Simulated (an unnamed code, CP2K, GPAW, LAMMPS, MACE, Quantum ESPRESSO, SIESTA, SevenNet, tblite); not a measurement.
**Liquid N-methylformamide at 298 K (108 atoms) in Quantum ESPRESSO**

How near does Quantum ESPRESSO come to plane waves for liquid N-methylformamide at 298 K (108 atoms)?

Calculated with Quantum ESPRESSO 7.5; the method is named at each step.

### Step 1. Set-up

The cell holds 108 atoms: 24 C, 12 N, 12 O and 60 H. Cell: a = 10.550 Å, b = 10.550 Å, c = 10.550 Å, α = 90.0°, β = 90.0°, γ = 90.0°. 12 N-methylformamide placed at random, at 1 g/cm³; overlaps pushed apart, then 10 ps at 398 K with MMFF94 bonds, angles, torsions, charges and radii (Halgren, J. Comput. Chem. 17, 490 (1996)) in harmonic and 12-6 forms. Snapshot after 20 ps at 298 K and fixed volume.

The yardstick, on the same geometry:

- method: Kohn-Sham DFT, PBE, PAW, plane waves (unnamed code); cutoff 420 eV, Γ point, fermi-dirac smearing of 0.05 eV; PAW set soft_2
- r.m.s. force component: 0.9321 eV/Å
- longest force: 3.73 eV/Å
- pressure: 2.363 GPa
- gap (highest filled to lowest empty level): 4.049 eV
- SCF cycles: 11
- time: 12 s on 4 threads of Arm Neoverse V1, shared host
- CPU time: 47 s

### Step 2. PBE, sssp-1.3.0-efficiency, 60/480 Ry

Method: Kohn-Sham DFT, PBE, SSSP efficiency 1.3.0 pseudopotentials, plane waves.

Input file pw.in:

```
&control
  calculation = 'scf'
  pseudo_dir = './pseudo'
  outdir = './tmp'
  disk_io = 'none'
  tprnfor = .true.
  tstress = .true.
/
&system
  ibrav = 0
  nat = 108
  ntyp = 4
  ecutwfc = 60
  ecutrho = 480
  nosym = .true.
  occupations = 'smearing'
  smearing = 'fd'
  degauss = 0.003675
/
&electrons
  conv_thr = 5.4e-07
  electron_maxstep = 100
  mixing_beta = 0.4
  mixing_mode = 'plain'
  diagonalization = 'david'
/
ATOMIC_SPECIES
C 12.011 C.upf
N 14.007 N.upf
O 15.999 O.upf
H 1.008 H.upf
CELL_PARAMETERS angstrom
10.55022 0.00000 0.00000
0.00000 10.55022 0.00000
0.00000 0.00000 10.55022
ATOMIC_POSITIONS crystal
C 0.42340 0.99094 0.26126
N 0.29106 0.97238 0.25605
C 0.21021 0.04448 0.32787
O 0.24104 0.12450 0.40725
H 0.46374 0.96394 0.16910
H 0.43831 0.09470 0.27716
H 0.46114 0.93725 0.34196
H 0.25400 0.91694 0.18797
H 0.10942 0.02216 0.30678
C 0.08983 0.54360 0.84078
N 0.03694 0.59709 0.96044
C 0.91656 0.64548 0.95803
O 0.85609 0.64877 0.85787
H 0.03344 0.56083 0.75686
H 0.18492 0.57813 0.82100
H 0.08668 0.44430 0.85816
H 0.09604 0.60925 0.04104
H 0.88864 0.68952 0.04864
C 0.62528 0.29058 0.20257
N 0.71066 0.39280 0.18521
C 0.79973 0.40998 0.28219
O 0.83581 0.32976 0.35620
H 0.66873 0.20801 0.24055
H 0.55367 0.32111 0.27537
H 0.57592 0.26310 0.11257
H 0.69438 0.47213 0.13072
H 0.85191 0.49757 0.26298
C 0.27240 0.22749 0.67174
N 0.36757 0.26841 0.57319
C 0.45008 0.36755 0.59925
O 0.47152 0.41012 0.70355
H 0.18040 0.25896 0.62851
H 0.28249 0.12317 0.67763
H 0.29218 0.27089 0.76522
H 0.35204 0.24402 0.48255
H 0.50126 0.39435 0.51531
C 0.38884 0.47898 0.05607
N 0.46402 0.49836 0.94457
C 0.56318 0.57554 0.95348
O 0.61737 0.60559 0.05319
H 0.41104 0.55403 0.13027
H 0.29051 0.49004 0.02929
H 0.41732 0.38405 0.09084
H 0.44124 0.46404 0.85283
H 0.60455 0.58936 0.86302
C 0.10714 0.30938 0.14613
N 0.15379 0.35894 0.26342
C 0.15437 0.48102 0.30111
O 0.13868 0.57439 0.23104
H 0.03066 0.23466 0.16600
H 0.07688 0.39200 0.09112
H 0.17460 0.26526 0.08852
H 0.18889 0.29191 0.32196
H 0.17270 0.49486 0.40174
C 0.72027 0.65787 0.46938
N 0.65502 0.70914 0.36444
[... 48 atom lines left out ...]
H 0.05765 0.03338 0.77604
H 0.19944 0.00987 0.86947
H 0.93444 0.06673 0.95501
H 0.94476 0.96828 0.13852
K_POINTS gamma
```

On the command line:

```sh
$ OMP_NUM_THREADS=1 mpirun -np 2 pw.x -in pw.in > output.txt
```

The log of the run:

```text
Program PWSCF
     gamma-point specific algorithms are used
     Parallelization info
     sticks:   dense  smooth     PW     G-vecs:    dense   smooth      PW
     Min        7595    3793    945               703665   248727   31105
     Max        7598    3796    948               703674   248736   31108
     Sum       15193    7589   1893              1407339   497463   62213
     bravais-lattice index     =            0
     lattice parameter (alat)  =      19.9370  a.u.
     unit-cell volume          =    7924.6693 (a.u.)^3
     number of atoms/cell      =          108
     number of atomic types    =            4
     number of electrons       =       288.00
     number of Kohn-Sham states=          173
     kinetic-energy cutoff     =      60.0000  Ry
     charge density cutoff     =     480.0000  Ry
     scf convergence threshold =      5.4E-07
     mixing beta               =       0.4000
     number of iterations used =            8  plain     mixing
     Exchange-correlation= PBE
                           (   1   4   3   4   0   0   0)
     crystal axes: (cart. coord. in units of alat)
               a(1) = (   1.000000   0.000000   0.000000 )
               a(2) = (   0.000000   1.000000   0.000000 )
               a(3) = (   0.000000   0.000000   1.000000 )
     reciprocal axes: (cart. coord. in units 2 pi/alat)
               b(1) = (  1.000000  0.000000  0.000000 )
               b(2) = (  0.000000  1.000000  0.000000 )
               b(3) = (  0.000000  0.000000  1.000000 )
     PseudoPot. # 1 for C :
     Pseudo is Projector augmented-wave + core cor, Zval =  4.0
     PseudoPot. # 2 for N :
     Pseudo is Ultrasoft + core correction, Zval =  5.0
     PseudoPot. # 3 for O :
     Pseudo is Projector augmented-wave + core cor, Zval =  6.0
     PseudoPot. # 4 for H :
     Pseudo is Ultrasoft, Zval =  1.0
     atomic species   valence    mass     pseudopotential
     C                 4.00    12.01100     C ( 1.00)
     N                 5.00    14.00700     N ( 1.00)
     O                 6.00    15.99900     O ( 1.00)
     H                 1.00     1.00800     H ( 1.00)
     No symmetry found
   Cartesian axes
     number of k points=     1  Fermi-Dirac smearing, width (Ry)=  0.0037
                       cart. coord. in units 2pi/alat
        k(    1) = (   0.0000000   0.0000000   0.0000000), wk =   2.0000000
     Dense  grid:   703670 G-vectors     FFT dimensions: ( 144, 144, 144)
     Smooth grid:   248732 G-vectors     FFT dimensions: ( 100, 100, 100)
     Check: negative core charge=   -0.000001
     Initial potential from superposition of free atoms
     starting charge     287.9983, renormalised to     288.0000
     Starting wfcs are  252 randomized atomic wfcs
     Self-consistent Calculation
     iteration #  1     ecut=    60.00 Ry     beta= 0.40
     total energy              =   -1254.67844496 Ry
     estimated scf accuracy    <      10.79317718 Ry
     iteration #  2     ecut=    60.00 Ry     beta= 0.40
     total energy              =   -1255.65099830 Ry
     estimated scf accuracy    <       1.46270724 Ry
     iteration #  3     ecut=    60.00 Ry     beta= 0.40
     total energy              =   -1255.78911898 Ry
     estimated scf accuracy    <       0.34106412 Ry
     iteration #  4     ecut=    60.00 Ry     beta= 0.40
     total energy              =   -1255.78978478 Ry
     estimated scf accuracy    <       0.08432280 Ry
     iteration #  5     ecut=    60.00 Ry     beta= 0.40
     total energy              =   -1255.79757142 Ry
     estimated scf accuracy    <       0.00566073 Ry
     iteration #  6     ecut=    60.00 Ry     beta= 0.40
     total energy              =   -1255.79845842 Ry
     estimated scf accuracy    <       0.00084404 Ry
     iteration #  7     ecut=    60.00 Ry     beta= 0.40
     total energy              =   -1255.79855943 Ry
     estimated scf accuracy    <       0.00019110 Ry
     iteration #  8     ecut=    60.00 Ry     beta= 0.40
     total energy              =   -1255.79858944 Ry
     estimated scf accuracy    <       0.00003189 Ry
     iteration #  9     ecut=    60.00 Ry     beta= 0.40
     total energy              =   -1255.79859566 Ry
     estimated scf accuracy    <       0.00000411 Ry
     iteration # 10     ecut=    60.00 Ry     beta= 0.40
     total energy              =   -1255.79859574 Ry
     estimated scf accuracy    <       0.00000144 Ry
     iteration # 11     ecut=    60.00 Ry     beta= 0.40
     End of self-consistent calculation
          k = 0.0000 0.0000 0.0000 ( 31107 PWs)   bands (ev):
   -21.8948 -21.7171 -21.6486 -21.6264 -21.5911 -21.5541 -21.3045 -21.2454
   -21.1794 -21.0969 -20.9157 -20.6927 -18.8481 -18.7717 -18.6223 -18.5194
   -18.2390 -18.2174 -18.1854 -18.1584 -18.0912 -17.9147 -17.9121 -17.7377
   -13.3506 -13.2758 -13.2543 -13.2033 -13.0435 -12.9680 -12.8214 -12.7986
   -12.7925 -12.7527 -12.7063 -12.6288 -10.4599 -10.3965 -10.1126 -10.0790
    -9.9119  -9.7790  -9.7464  -9.6771  -9.6532  -9.4895  -9.4817  -9.4134
    -9.0053  -8.9482  -8.9078  -8.8521  -8.7153  -8.6452  -8.5731  -8.5220
    -8.5095  -8.4153  -8.3483  -8.2970  -7.1032  -6.9806  -6.9653  -6.9308
    -6.8972  -6.8595  -6.7858  -6.7654  -6.7267  -6.6611  -6.6201  -6.5877
    -6.5171  -6.5114  -6.4552  -6.4139  -6.3382  -6.3111  -6.2360  -6.2153
    -6.1642  -6.1383  -6.0793  -5.9887  -5.8633  -5.8417  -5.6797  -5.6304
    -5.5114  -5.4482  -5.3873  -5.3403  -5.2601  -5.2301  -5.1763  -5.1292
[...]
-1.6230  -1.5820  -1.5397  -1.4299  -1.3982  -1.3736  -1.2987  -1.2840
    -1.2381  -1.1934  -1.1725  -1.1286  -1.0613  -0.9943  -0.9253  -0.6666
     3.3826   3.4175   3.5186   3.5812   3.6747   3.7591   3.8357   3.9377
     4.0730   4.1202   4.1907   4.2939   4.3784   4.4633   4.5103   4.7153
     4.8819   5.0687   5.1948   5.2368   5.2942   5.4118   5.5343   5.6772
     5.7339   5.7579   5.8638   5.9646   6.0734
     the Fermi energy is     1.1418 ev
!    total energy              =   -1255.79859604 Ry
     estimated scf accuracy    <       0.00000018 Ry
     smearing contrib. (-TS)   =       0.00000000 Ry
     internal energy E=F+TS    =   -1255.79859604 Ry
     The total energy is F=E-TS. E is the sum of the following terms:
     one-electron contribution =   -1017.78121213 Ry
     hartree contribution      =     601.15693631 Ry
     xc contribution           =    -308.99459778 Ry
     ewald contribution        =    -268.03247975 Ry
     one-center paw contrib.   =    -262.14724268 Ry
     convergence has been achieved in  11 iterations
     Forces acting on atoms (cartesian axes, Ry/au):
     atom    1 type  1   force =     0.02546529    0.03767614    0.00200227
     atom    2 type  2   force =    -0.05514611    0.04924000    0.04526266
     atom    3 type  1   force =    -0.00310722   -0.05762414   -0.05667917
     atom    4 type  3   force =     0.01272177    0.01706507    0.00041143
     atom    5 type  4   force =     0.01078192   -0.00407926    0.01176071
     atom    6 type  4   force =     0.01398415   -0.02328288    0.00022289
     atom    7 type  4   force =     0.02181420    0.00050694   -0.00588335
     atom    8 type  4   force =    -0.02772378   -0.01407755   -0.01309563
     atom    9 type  4   force =     0.00796967    0.00295021    0.00325225
     atom   10 type  1   force =    -0.00059315    0.02044490    0.04916493
     atom   11 type  2   force =     0.00707446    0.02517490   -0.00543461
     atom   12 type  1   force =     0.07589581    0.00815445   -0.00754835
[...]
atom  104 type  4   force =     0.01757418   -0.03762270   -0.02721534
     atom  105 type  4   force =     0.02507531   -0.02765654    0.01815316
     atom  106 type  4   force =    -0.01114496    0.00344704    0.02356565
     atom  107 type  4   force =    -0.02387976    0.03151885   -0.01485977
     atom  108 type  4   force =    -0.03495577   -0.00545833    0.02225412
     Total force =     0.664851     Total SCF correction =     0.000839
     Computing stress (Cartesian axis) and pressure
          total   stress  (Ry/bohr**3)                   (kbar)     P=       22.80
   0.00017971  -0.00000719   0.00004022           26.44       -1.06        5.92
  -0.00000719   0.00012120   0.00002792           -1.06       17.83        4.11
   0.00004022   0.00002792   0.00016407            5.92        4.11       24.14
     Message from routine punch:
     Nothing written, as per user request (disk_io='none')
```

Banners, paths, timers and routine set-up lines are dropped from the logs unmarked, and long logs keep their key lines alone; longer cuts are marked.

Numbers from this run, and their distance from the reference:

| Property | Result |
| --- | --- |
| r.m.s. force component | 0.9497 eV/Å |
| r.m.s. difference of force components | 39.98 meV/Å |
| longest difference of force vectors | 177.8 meV/Å |
| force difference over r.m.s. force | 4.29 % |
| slope of forces against the reference's | 1.018 |
| correlation of force components | 0.9993 |
| gap (highest filled to lowest empty level) | 4.049 eV |
| gap difference | -0.0001 eV |
| pressure | 2.28 GPa |
| pressure difference | -0.0825 GPa |

Length of the force difference by element (eV/Å):

| element | atoms | mean | most |
| --- | --- | --- | --- |
| C | 24 | 0.080 | 0.18 |
| H | 60 | 0.012 | 0.025 |
| N | 12 | 0.023 | 0.030 |
| O | 12 | 0.14 | 0.18 |

Levels nearest the highest filled one (eV from it): -0.73, -0.71, -0.63, -0.62, -0.57, -0.53, -0.51, -0.46, -0.39, -0.33, -0.26, 0.00, 4.05, 4.08, 4.19, 4.25, 4.34, 4.43, 4.50, 4.60, 4.74, 4.79, 4.86, 4.96.

Local excerpt of 11 atoms (numbers count through the whole input) about O76, which bears the longest force; x, y, z are measured from there.

| atom | x | y | z | distance (Å) | bonds | Fx | Fy | Fz (eV/Å) |
| --- | --- | --- | --- | --- | --- | --- | --- | --- |
| O76 | 0.00 | 0.00 | 0.00 | 0.00 | 1 | 2.43 | -2.92 | -0.92 |
| C75 | -0.60 | 1.00 | 0.26 | 1.20 | 3 | -1.64 | 2.32 | 2.29 |
| H81 | -1.38 | 1.35 | -0.41 | 1.97 | 1 | -0.47 | 0.67 | -0.44 |
| H62 | 1.85 | 0.81 | -0.22 | 2.03 | 1 | -0.10 | 0.08 | -0.32 |
| N74 | -0.51 | 1.67 | 1.45 | 2.27 | 3 | -0.40 | -1.30 | -2.23 |
| H77 | 1.00 | 0.39 | 2.30 | 2.54 | 1 | -0.93 | 0.53 | -0.03 |
| H54 | -2.31 | -1.03 | 0.27 | 2.54 | 1 | 0.19 | -0.21 | 0.52 |
| H41 | 0.21 | -0.40 | -2.60 | 2.64 | 1 | -0.12 | -1.00 | -0.81 |
| H36 | 1.16 | -2.09 | 1.47 | 2.80 | 1 | 0.55 | 0.53 | -0.86 |
| C73 | 0.41 | 1.32 | 2.49 | 2.85 | 4 | 2.20 | 0.90 | -1.12 |
| C48 | -2.50 | -1.17 | -0.79 | 2.88 | 3 | 0.10 | 0.17 | -1.06 |

Forces lie 4.3 % from the reference's.

### Step 3. Results

```json
{
  "force difference from the reference": "QE PBE, sssp-1.3.0-efficiency, 60/480 Ry, 4.3 %"
}
```

What this shows: PBE on plane waves or a grid with other potentials, cutoffs or grids differs from the reference by 4.3 % (QE PBE, sssp-1.3.0-efficiency, 60/480 Ry) of the r.m.s. force; this holds the reference's own error, so differences of a few per cent don't tell which side is nearer the exact PBE result (QE's 60 Ry are 816 eV, against the reference's 420 eV). PBE gaps agree with the reference's 4.05 eV within 0.001 eV. The network of contacts between molecules at the start is that of the classical potential that made the cell, and needn't be the one that DFT or experiment would give. The reference's PBE has no dispersion term, which matters for the binding between molecules or layers. The density was typed from a rule of thumb and may lie off the real one at this temperature. The electronic-structure runs sample only Γ, in a cell whose shortest periodic width is 11 Å.

[Also dropped from logs without a mark: logging warnings of Python, and SIESTA's first energy breakdown and zero terms.]

[Logs are printed without paths, hosts, clocks, repeated set-up lines and the standing remarks that a program may print on its own settings, such as how far it seeks lower states.]

[Hosts, paths, dates, database ids (printed as entryN), source tags and the programs' standing remarks are cut or masked in the printed files.]

[The MMFF94 radii named for the starting cell were scaled by 0.96; in molecules described by MMFF94, hydrogen bound to N, O or S took a small fixed 12-6 site in their place.]
